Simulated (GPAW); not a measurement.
Planning a run of GPAW 26.7.0 on Ba2NF (R-3m). The input:

```python
import json
import numpy as np
from gpaw.mpi import world
from gpaw.response.g0w0 import G0W0

gw = G0W0('full.gpw',
    filename='gw',
    kpts=[0, 10],
    bands=(14, 18),
    ecut=60,
    nbands=98,
    integrate_gamma='WS',
    frequencies={'type': 'nonlinear', 'domega0': 0.1, 'omega2': 15.0},
    eta=0.1,
    nblocksmax=True)
gw.calculate()
res = {mode: {k: v for k, v in r.items() if k != 'sigma_eskwn'}
       for mode, r in gw.all_results.items()}

if world.rank == 0:
    with open('result.json', 'w') as f:
        json.dump(res, f, default=lambda x: x.tolist())
```

```sh
mpirun -n 4 gpaw python run.py
```

The stored states that it reads are on a 4×4×4 mesh. It takes space group R-3m (No. 166, trigonal). Conventional cell: a = 4.022 Å, b = 4.022 Å, c = 20.025 Å, α = 90.00°, β = 90.00°, γ = 120.00°. Nearest to Ba lie 3 N at 2.77 Å and 3 F at 2.95 Å. Nearest to N lie 6 Ba at 2.77 Å. F has 6 Ba at 2.95 Å nearest. Farther neighbours and most contacts between anions are not listed.

How long will it take on 4 MPI ranks of Arm Neoverse V1, shared host, and how much memory?

It took 4.1 min; on shared hardware allow 2 min to 8.2 min. Peak host memory was 2.7 GiB.

The screening grows as filled bands × empty bands × pairs of k points, times the square of the screening basis for the matrix.

[Paths, hosts, dates, memory and timing lines, banners, echoed tables and standing remarks are left out of the program output.]

[Logs are printed without paths, hosts, clocks, repeated set-up lines and the standing remarks that a program may print on its own settings, such as how far it seeks lower states.]

[Runs of the session that timed out or met a known fault of the program may be left out.]

[Hosts, paths, dates, database ids (printed as entryN), source tags and the programs' standing remarks are cut or masked in the printed files.]
